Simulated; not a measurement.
# Charge state +1 of C_Sr in SrO (Fm-3m), part 2 of 2

Aim: the structure, spin and electronic states of C_Sr in SrO (Fm-3m) with charge +1. The model is a cell of 54 host atoms with 1 Sr taken out and 1 C put in.

Plane-wave PAW DFT, r2SCAN; relaxation and single points of a defect supercell at fixed charge in a uniform background.

So far. Step 2 (Geometry, r2SCAN): Among the atoms that came to bonding distance: O46–C27 1.26 Å (from 2.58); O48–C27 1.26 Å (from 2.58).

**3. Single point**

Level of this step: plane-wave PAW DFT, r2SCAN; single point of a charged defect supercell on the structure relaxed with r2SCAN; PAW set soft_1.

The relaxed structure is kept and the sampling changed to a 2×2×2 shifted mesh. This run also reports how far each state near the gap is spread, and the spin density at the nuclei.

The sampling is now a 2×2×2 shifted mesh.

Input file qp1_M1.point/input.yaml:

```yaml
crystal:
  checkpoint: "../qp1_M1.relax.run"
  host: checkpoint
total_charge: 1
basis:
  ecutwfc: 500
  xc_grid: 2
hamiltonian:
  xc: r2scan
  pseudopotentials: { kind: paw, paw: { folder: soft_1 } }
kpoints:
  mp_grid: { grid: [2, 2, 2], shift: [0.5, 0.5, 0.5] }
magnetization:
  spin_polarized: true
  initial_magnetization: 1
  spin_locking: { lock_magnetization: hard }
scf:
  occupations: { method: fermi_dirac, width: 0.01 }
  max_iter: 80
output:
  forces: true
  eigenvalues: true
  charged_corrections:
    epsilon: 3.86
    static_epsilon: 21.43
    defect_position: [0.5, 0.5, 0.5]
  eigenstates: { localisation: true }
  populations: true
  efg: {}
checkpoint:
  read: "../qp1_M1.relax.run"
  write: "../qp1_M1.point.run"
  compress: false
  write_wavefunctions: false
  write_every: 100000
```

Launch:

```sh
$ dft run input.yaml --threads 8 --pin off --max-ram 15073MiB --backend cpu --events-out ev --progress --plain --runs-dir out
```

Numbers of over 12 decimals in the logs are rounded to 6 here.

Log:

```text
[...]
crystal.checkpoint: the structure is that of <dir>, a `relax` run, at its step 19: its result, under r2scan at a charge of 1 e; 54 atoms read, 0 with a starting moment; crystal.structure_sha256 for this input is
Sr: output.efg is read without spin–orbit coupling, which moves field gradients at and beside such atoms by some per cent and up to a factor of two; PAW files take it under magnetization.noncollinear and magnetization.spin_orbit
[...]
Crystal: 54 atoms, lattice volume = 927.516 Å³
Basis set: ecut = 500 eV, 23505 PW (Γ), exchange–correlation on 160×160×160 points (8 copies of the dense FFT grid, shifted against one another)
Bands: 267, of which v1, the nominal top of the filled ones, is band 213 counted from 1 (212 counted from 0)
Symmetry: 1 space group operations
[...]
k-points: 4 of 8 (time reversal used)
[...]
Stability of the state it starts from, as read at its close in the collinear treatment: not read, because the mixer in use, unlike msr1, does not test its closes by its own steps (another_mixer); its run was given moments
Starting moments: Σ|m| = 1 μB on 54 of 54 sites; this step starts from the density that it was given
[...]
SCF iter   8: F=-108128.774032 eV  HF=-108128.774032 eV  |F-HF|=2.81e-9  |Δ(HF+E_count)|=   1.01e-8  Δρ=5.63e-7 (↑5.63e-7 ↓5.55e-7)  dr2=8.18e-9  dr2_τ=1.41e-10  dr2_m=1.31e-10  M=1.000 μB ∫|m|=1.110 μB  ethr=6.57e-12  ⟨swp⟩=3.6  Hψ=6035  notcnv=0
SCF 1 converged in 8 iterations: F = -108128.774032 eV  dr2 = 8.18e-9
[...]
this state was not tested for a lower state beside it, because the mixer in use, unlike msr1, does not test its closes by its own steps (another_mixer; see scf.mixing.algorithm and scf.lower_state_search)
SCF converged after 8 iterations
Magnetization: 1.0000 μB (213.0000 up, 212.0000 down)
Absolute magnetization: 1.1100 μB (∫|ρ↑−ρ↓|, with the PAW one-centre terms)
[...]
Per-site moments (μB) at R_I (Å): [(-1.883897221443411e-5, 1.063050), (0.00225495, 0.995301), (-1.8520800443360305e-5, 1.063207), [... 51 left out ...]
Free energy (F): -108128.774032 eV
[...]
Internal energy: -108128.774032 eV  (E = F + TS)
E sigma→0 (E₀):  -108128.774032 eV
Fermi energy:    8.770145 (↑ 9.345047, ↓ 8.641452) eV
[...]
--- Forces (eV/Å), atoms counted from 1 ---
  atom   1  Sr    -0.00119756     0.00047616    -0.00009377
  atom   2  O     -0.00362679     0.00240568    -0.00120102
  [... 6 atoms left out ...]
  atom   9  Sr     0.00005623    -0.00237569    -0.00387808
  [... 1 atom left out ...]
  atom  11  Sr     0.00137646     0.00155986     0.00300694
  [... 3 atoms left out ...]
  atom  15  Sr    -0.00120509    -0.00061978    -0.00133624
  [... 11 atoms left out ...]
  atom  27  C      0.01642844    -0.01479005    -0.00407333
  [... 2 atoms left out ...]
  atom  30  O     -0.00321608     0.00255484    -0.00086179
  [... 3 atoms left out ...]
  atom  34  O      0.00094264     0.00164347     0.00322395
  [... 1 atom left out ...]
  atom  36  O     -0.00226773     0.00150882    -0.00112754
  [... 9 atoms left out ...]
  atom  46  O     -0.02359366    -0.00053626    -0.00257583
  [... 1 atom left out ...]
  atom  48  O      0.00007360     0.02328089     0.00575002
  [... 3 atoms left out ...]
  atom  52  O     -0.00182818     0.00320254     0.00126583
  [... 2 atoms left out ...]
  max |Σ_I F_I| component: 5.39e-3 eV/Å
--- PAW observables at the nuclei: V_zz in 10²¹ V/m², potentials from the cell's mean, atoms counted from 1 ---
  [... 16 lines on atoms farther from the defect left out ...]
  atom   9  Sr V_zz =    +2.510269   η = 0.6422   by run symmetry: allowed
            electrostatic potential = -5511.047241 V   contact ρ = 414135.489807 e/Å³   contact ρ_s (e/Å³): all electrons -0.021113, valence -0.020074
  [... 2 lines on atoms farther from the defect left out ...]
  atom  11  Sr V_zz =    +2.486624   η = 0.6489   by run symmetry: allowed
[...]
atom  15  Sr V_zz =    +4.333852   η = 0.3483   by run symmetry: allowed
[...]
atom  27  C  V_zz =    +5.082639   η = 0.4782   by run symmetry: allowed
[...]
atom  30  O  V_zz =    +0.744340   η = 0.1977   by run symmetry: allowed
[...]
atom  34  O  V_zz =    -0.553472   η = 0.5058   by run symmetry: allowed
[...]
atom  36  O  V_zz =    -0.555386   η = 0.5352   by run symmetry: allowed
[...]
atom  46  O  V_zz =   +10.196008   η = 0.8843   by run symmetry: allowed
[...]
atom  48  O  V_zz =   +10.197600   η = 0.8839   by run symmetry: allowed
[...]
atom  52  O  V_zz =    +0.760779   η = 0.1919   by run symmetry: allowed
[...]
--- Charged-cell corrections in eV (Makov–Payne, q = +1.000 e, ε = 3.860 of the electrons, 21.430 with the ions) ---
[...]
E_corr1          = +0.552417  (monopole, q²α_M/2εL)
  F Makov-Payne    = n/a  (the rows are of the electrons' constant alone; dft place-levels tells what screens the charge)
[...]
--- Band table (eV; the first three rows and the last of 8) ---
[...]
[... further k-points left out ...]
--- Löwdin populations: 54 sites ---
  site symbol       q [e]    m [muB]
     0     Sr      8.3310     0.0001
     1      O      7.3712     0.0022
  [... 6 atoms left out ...]
     8     Sr      8.3255    -0.0005
  [... 1 atom left out ...]
    10     Sr      8.3255    -0.0004
  [... 3 atoms left out ...]
    14     Sr      8.3218    -0.0003
  [... 11 atoms left out ...]
    26      C      3.5168     0.6536
  [... 2 atoms left out ...]
    29      O      7.3549     0.0279
  [... 3 atoms left out ...]
    33      O      7.3784     0.0099
  [... 1 atom left out ...]
    35      O      7.3785     0.0099
  [... 9 atoms left out ...]
    45      O      6.5899     0.1053
  [... 1 atom left out ...]
    47      O      6.5899     0.1053
  [... 3 atoms left out ...]
    51      O      7.3546     0.0284
  [... 2 atoms left out ...]
  spilling = 0.017924 (of n_electrons = 425.000000)
```

Elapsed: 2.7 min, on 8 threads of Arm Neoverse V1, shared host; peak memory 10 GiB; 20 min of CPU time.

Reading the cycles: dr2 is the Hartree energy of the density residual (eV), the measure of convergence; HF is the Harris–Foulkes estimate of the energy, which meets the free energy F at convergence.

Under r2SCAN at a 2×2×2 shifted mesh the largest force component on this structure is 0.02 eV/Å.

From eigenstates.tsv, first k-point; energies on the run's zero. The participation number counts the atoms that a state is spread over, of 54; bands count from 0.

```tsv
spin	band	energy (eV)	occupation	participation	largest share on	share
down	206	7.198	1.00	16.5	O30	0.12
down	207	7.205	1.00	15.7	O52	0.12
down	208	7.231	1.00	19.6	O18	0.08
down	209	7.251	1.00	20.1	O30	0.09
down	210	7.308	1.00	6.1	O36	0.28
down	211	7.358	1.00	8.2	O30	0.20
down	212	9.919	0.00	3.6	C27	0.49
down	213	11.585	0.00	35.0	Sr41	0.07
down	214	11.601	0.00	26.3	C27	0.13
down	215	11.671	0.00	45.4	Sr53	0.03
down	216	11.841	0.00	43.9	Sr37	0.04
up	207	7.193	1.00	18.7	O36	0.10
up	208	7.209	1.00	19.1	O34	0.11
up	209	7.238	1.00	19.1	O36	0.09
up	210	7.282	1.00	8.6	O36	0.23
up	211	7.290	1.00	13.9	O34	0.17
up	212	7.603	1.00	6.4	C27	0.25
up	213	11.075	0.00	3.5	C27	0.48
up	214	11.545	0.00	27.8	Sr41	0.08
up	215	11.667	0.00	45.0	Sr39	0.04
up	216	11.740	0.00	45.7	Sr7	0.04
up	217	11.772	0.00	46.5	Sr41	0.04
```

Under r2SCAN at the first k-point of a 2×2×2 shifted mesh, the highest filled state is spin up, spread over 6 of 54 atoms, and the lowest empty one, 2.32 eV above it, is spin down, spread over 4 of 54 atoms.

Löwdin populations of the atoms near the centre, and their excess over far atoms of the same element, which can also hold differences between inequivalent host sites (the log counts sites from 0):

```tsv
atom	distance from the centre (Å)	electrons	excess
C27	0.89	3.517	-
O48	1.84	6.590	-0.779
O46	1.84	6.590	-0.779
O30	2.78	7.355	-0.014
O52	2.79	7.355	-0.014
O36	2.82	7.378	0.010
O34	2.82	7.378	0.010
Sr15	3.47	8.322	-0.006
```

The largest moments in the atoms' spheres: C27 0.21, O48 0.08, O46 0.08, O52 0.03, O30 0.03, O34 0.01 μB.

Contact couplings A = (2/3) μ0 ge μB gN μN ρs / (2S h), for each element's most abundant magnetic isotope:

```tsv
atom	isotope	distance from the centre (Å)	contact spin density (e/Å³)	A (MHz)
C27	13C	0.89	4.40	732.6
O48	17O	1.84	0.867	-77.9
O46	17O	1.84	0.867	-77.9
Sr39	87Sr	3.91	0.412	-11.9
O52	17O	2.79	0.113	-10.1
O30	17O	2.78	0.111	-9.9
O34	17O	2.82	0.0331	-3.0
O36	17O	2.82	0.0331	-3.0
Sr49	87Sr	5.19	0.0697	-2.0
Sr5	87Sr	5.18	0.0689	-2.0
```

From the caveats of place-levels on the r2SCAN run of this state at a 2×2×2 shifted mesh, each cut to its opening words:

- charge +1 (1 μB): its alignment with the host at atomic sites is doubtful: the cell is too small to show whether the defect's potential has decayed: take a larger one
- charge +1 (1 μB): flagged: stability check not made

**4. What came out**

| Property | Result |
| --- | --- |
| charge | +1 |
| total moment | 1.00 μB, locked in the input |
| energy gained in the first finished relaxation of this state as set up | 7.54 eV, from the randomly displaced start |
| largest displacement from the ideal sites | 0.89 Å |
| neighbours of C27 | O 1.26, O 1.26, O 2.91, O 2.92, Sr 3.02, Sr 3.37, Sr 3.37, Sr 3.37, Sr 3.37 Å |
| move of C27 off its site | 0.89 Å |
| highest filled state at the first k-point | spin up, spread over 6 of 54 atoms |
| lowest empty state at the first k-point | 2.32 eV above it, spin down, spread over 4 of 54 atoms |
| largest contact hyperfine coupling | 733 MHz (13C, C27) |

What this shows: At charge +1 the cell relaxes by 7.54 eV from its start (a figure that depends in part on that start) in its first finished relaxation; after the last one (r2SCAN) atoms stand up to 0.89 Å from the ideal sites; at the first k-point the highest filled state is spread over 6 of 54 atoms and the lowest empty one lies 2.32 eV above it. place-levels (r2SCAN) holds charge +1 at 1 μB, and puts (+2/+1) at 3.50 eV (no change of the lowest state) and (+1/0) at 1.99 eV (no change of the lowest state) above the valence top, with a gap of 3.80 eV. The energy fell by 7.535 eV from the randomly displaced start; against the sites as typed, C27 ends farthest off, by 0.89 Å, once the mean shift is taken out. C27 ends 0.89 Å from where it was put, so the defect's name tells the start alone. Against a neutral run at the same places, place-levels reads the difference in charge as narrow (0.89 Å where it is widest against the cell, wide from 1.55 Å); the carrier so read can be that of either run. Keep in mind: r2SCAN makes the gap too small and tends to spread out bound carriers.

[Logs are printed without paths, hosts, clocks, repeated set-up lines and the standing remarks that a program may print on its own settings, such as how far it seeks lower states.]

[Hosts, paths, dates, database ids (printed as entryN), source tags and the programs' standing remarks are cut or masked in the printed files.]

[A defect's name tells the site on which it was built; relaxed atoms can leave that site.]

[For some hosts the program warned that the k-mesh of the response run may be too coarse for force constants and the static dielectric constant; such warnings are not shown here.]
